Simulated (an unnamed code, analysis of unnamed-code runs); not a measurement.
**MgH2 (P4_2/mnm): the host for defect calculations**

Aim: the runs on the perfect crystal MgH2 (P4_2/mnm) that a defect calculation needs first.

Main program and level: unnamed code; plane-wave PAW DFT, PBEsol; single point of the host's primitive cell on a dense mesh, in the first sound run; inputs show where later runs differ.

Report form: the programs' logs are mostly left out.

## 1. The structure

The structure is tetragonal, space group P4_2/mnm (No. 136). Conventional cell: a = 4.477 Å, b = 4.477 Å, c = 3.008 Å, α = 90.00°, β = 90.00°, γ = 90.00°. Mg has 6 H at 1.93 to 1.95 Å nearest. H has 3 Mg at 1.93 to 1.95 Å nearest. Farther neighbours are not listed.

## 2. Primitive cell on a dense mesh

A dense mesh gives the host's converged energy, against which the supercell's sampling is tested.

dense/input.yaml reads:

```yaml
crystal:
  lattice:
    - [4.4771851529, 0.0, 0.0]
    - [0.0, 4.4771851529, 0.0]
    - [0.0, 0.0, 3.0077406997]
  atoms:
    - { symbol: Mg, position: [0.5, 0.5, 0.5] }
    - { symbol: Mg, position: [0.0, 0.0, 0.0] }
    - { symbol: H, position: [0.6955437503, 0.6955437503, 0.0] }
    - { symbol: H, position: [0.8044562497, 0.1955437503, 0.5] }
    - { symbol: H, position: [0.3044562497, 0.3044562497, 0.0] }
    - { symbol: H, position: [0.1955437503, 0.8044562497, 0.5] }
basis:
  ecutwfc: 520
  xc_grid: 2
hamiltonian:
  xc: pbesol
kpoints:
  mp_grid: { grid: [6, 6, 9] }
scf:
  occupations: { method: fermi_dirac, width: 0.01 }
  max_iter: 80
```

Launch:

```sh
dft run input.yaml --threads 4 --pin off --max-ram 7536MiB --backend cpu --events-out ev --progress --plain --runs-dir out
```

Wall time 2.4 s (4 threads of AMD EPYC 9R14 (Zen 4), shared host); peak memory 0.41 GiB.

## 3. Self-consistent run

This step: plane-wave PAW DFT, PBEsol; single point of the defect-free supercell, a test of its k-points (unnamed code).

System of this step: MgH2 (P4_2/mnm). The cell holds 72 atoms: 24 Mg and 48 H. Cell: a = 8.954 Å, b = 8.954 Å, c = 9.023 Å, α = 90.0°, β = 90.0°, γ = 90.0°.

pristine.sampling/input.yaml reads:

```yaml
crystal:
  lattice:
    - [8.9543703058, 0.0, 0.0]
    - [0.0, 8.9543703058, 0.0]
    - [0.0, 0.0, 9.023222099]
  atoms:
    - { symbol: Mg, position: [0.25, 0.25, 0.1666666667] }
    - { symbol: Mg, position: [0.0, 0.0, 0.0] }
    - { symbol: H, position: [0.3477718752, 0.3477718752, 0.0] }
    - { symbol: H, position: [0.4022281248, 0.0977718752, 0.1666666667] }
    - { symbol: H, position: [0.1522281248, 0.1522281248, 0.0] }
    - { symbol: H, position: [0.0977718752, 0.4022281248, 0.1666666667] }
    - { symbol: Mg, position: [0.25, 0.25, 0.5] }
    - { symbol: Mg, position: [0.0, 0.0, 0.3333333333] }
[... 60 atom lines left out ...]
    - { symbol: H, position: [0.8477718752, 0.8477718752, 0.6666666667] }
    - { symbol: H, position: [0.9022281248, 0.5977718752, 0.8333333333] }
    - { symbol: H, position: [0.6522281248, 0.6522281248, 0.6666666667] }
    - { symbol: H, position: [0.5977718752, 0.9022281248, 0.8333333333] }
basis:
  ecutwfc: 520
  xc_grid: 2
hamiltonian:
  xc: pbesol
kpoints:
  mp_grid: { grid: [1, 1, 1] }
scf:
  occupations: { method: fermi_dirac, width: 0.01 }
  max_iter: 80
```

Run time: 3 s. Hardware: 4 threads; peak memory 0.97 GiB; 8.8 s of CPU time.

Numbers from this step:

```yaml
energy_over_dense_mesh: 0.01787 eV/atom
```

## 4. Defect free supercell relaxed from its symmetric sites

This cell, the one that will hold the defects, is built from the relaxed host. Its coarser k-points can move the atoms a little, so it is relaxed from the symmetric sites, as the reference for the test of stability.

This step: plane-wave PAW DFT, PBEsol; relaxation of the defect-free supercell from its symmetric sites (unnamed code).

pristine.symmetric/input.yaml, as its differences from pristine.sampling/input.yaml of step 3:

```diff
@@ -88 +88,12 @@
   max_iter: 80
+output:
+  forces: true
+relax:
+  f_tol: 0.01
+  max_steps: 60
+  escape_saddle: false
+checkpoint:
+  write: "../pristine.symmetric.run"
+  compress: false
+  write_wavefunctions: false
+  write_every: 100000
```

Elapsed: 5.2 s, on 4 threads; peak memory 1 GiB; 16 s of CPU time.

Hardly anything moved in the relaxation; the energy changed by under 0.2 meV an atom.

## 5. Defect free supercell relaxed from displaced atoms

This step: plane-wave PAW DFT, PBEsol; relaxation of the defect-free supercell from random displacements, a test of the host's stability (unnamed code).

pristine.rattled/input.yaml, as its differences from pristine.symmetric/input.yaml of step 4:

```diff
@@ -92,6 +92,6 @@
   f_tol: 0.01
-  max_steps: 60
-  escape_saddle: false
+  max_steps: 120
+  random_displacement: { amplitude: 0.08, seed: 57 }
 checkpoint:
-  write: "../pristine.symmetric.run"
+  write: "../pristine.rattled.run"
   compress: false
```

Wall time 11 s (4 threads); peak memory 1 GiB.

Relaxation path:

```
step  energy less that of the first step (eV)  largest force component (eV/Å)
   1                                   0.0000                          1.0360
   2                                  -0.6977                          0.8871
   3                                  -1.2020                          0.0217
   4                                  -1.2020                          0.0218
   5                                  -1.2029                          0.0009
```

The relaxation ends 17 meV an atom lower than the displaced start, with a largest force component of 9.4e-4 eV/Å.

## 6. Outcome

```
supercell relaxed in its symmetry less the displaced and relaxed one : 0.000 eV
energy an atom at the zone centre alone less that on the dense mesh  : 0.018 eV
```

**Reading.** Step 5: The energy fell by 1.203 eV from the randomly displaced start; the atoms end within 0.005 Å of the sites as typed, once the mean shift is taken out. The displaced cell ends within 0.01 eV of the symmetric one relaxed in its symmetry, so no lower structure shows in this supercell. All at zero temperature.

[Logs are printed without paths, hosts, clocks, repeated set-up lines and the standing remarks that a program may print on its own settings, such as how far it seeks lower states.]

[Hosts, paths, dates, database ids (printed as entryN), source tags and the programs' standing remarks are cut or masked in the printed files.]

[Runs of the host that timed out are not shown.]

[For some hosts the program warned that the k-mesh of the response run may be too coarse for force constants and the static dielectric constant; such warnings are not always shown.]
